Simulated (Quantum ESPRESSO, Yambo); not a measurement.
Two runs on CdTe (F-43m).

Symmetry: F-43m, No. 216, cubic system. Conventional cell: a = 6.480 Å, b = 6.480 Å, c = 6.480 Å, α = 90.00°, β = 90.00°, γ = 90.00°. Nearest to Cd lie 4 Te at 2.81 Å. Nearest to Te lie 4 Cd at 2.81 Å. Farther neighbours and most contacts between anions are not listed.

```
Cd Te
1.0
     0.00000    3.24000    3.24000
     3.24000    0.00000    3.24000
     3.24000    3.24000    0.00000
Cd Te
1 1
Direct
  0.00000 0.00000 0.00000
  0.25000 0.25000 0.25000
```

The cell and positions come from the Crystallography Open Database and are kept as given unless a step says otherwise. Spin-orbit coupling is left out unless a run names it.

The first (Yambo, G0W0 on PBE, norm-conserving files, 4×4×4 mesh, 137 bands, screening to 156.5 eV, Godby-Needs plasmon pole) moved the gap on the mesh from 0.77 eV to 1.54 eV.

Q: What gap does the second give (Yambo, one-shot COHSEX on PBE, norm-conserving files, 4×4×4 mesh, 137 bands, screening to 156.5 eV, static)?

1.90 eV, that is +0.36 eV from the first. The static limit lacks the factor Z and usually overshoots.

In the one-shot COHSEX run levels were corrected at 1 k point alone, so a gap called «on the mesh» is the least over those, and an edge elsewhere would be missed.

The 4×4×4 mesh is coarse for this cell, which bears on the long-range parts of exchange and screening.

Wall times in the study that this comes from, which may hold more runs than are used here (PBE, CdTe, 2 atoms, cutoff 94 Ry), all on 4 MPI ranks of Arm Neoverse V1, shared host:

| program | run | k-mesh | bands | wall time |
| --- | --- | --- | --- | --- |
| Quantum ESPRESSO's pw.x | SCF | 6×6×6 | – | 18 s |
| Quantum ESPRESSO's pw.x | states at fixed density | 4×4×4 | 305 | 66 s |

Each time is that of one step. Some steps read the files of earlier runs, which need not all be listed here.

[Paths, hosts, dates, memory and timing lines, banners, echoed tables and standing remarks are left out of the program output.]

[Logs are printed without paths, hosts, clocks, repeated set-up lines and the standing remarks that a program may print on its own settings, such as how far it seeks lower states.]

[Runs of the session that timed out or met a known fault of the program may be left out.]

[Hosts, paths, dates, database ids (printed as entryN), source tags and the programs' standing remarks are cut or masked in the printed files.]

[This study's Quantum ESPRESSO runs used version 7.5.]
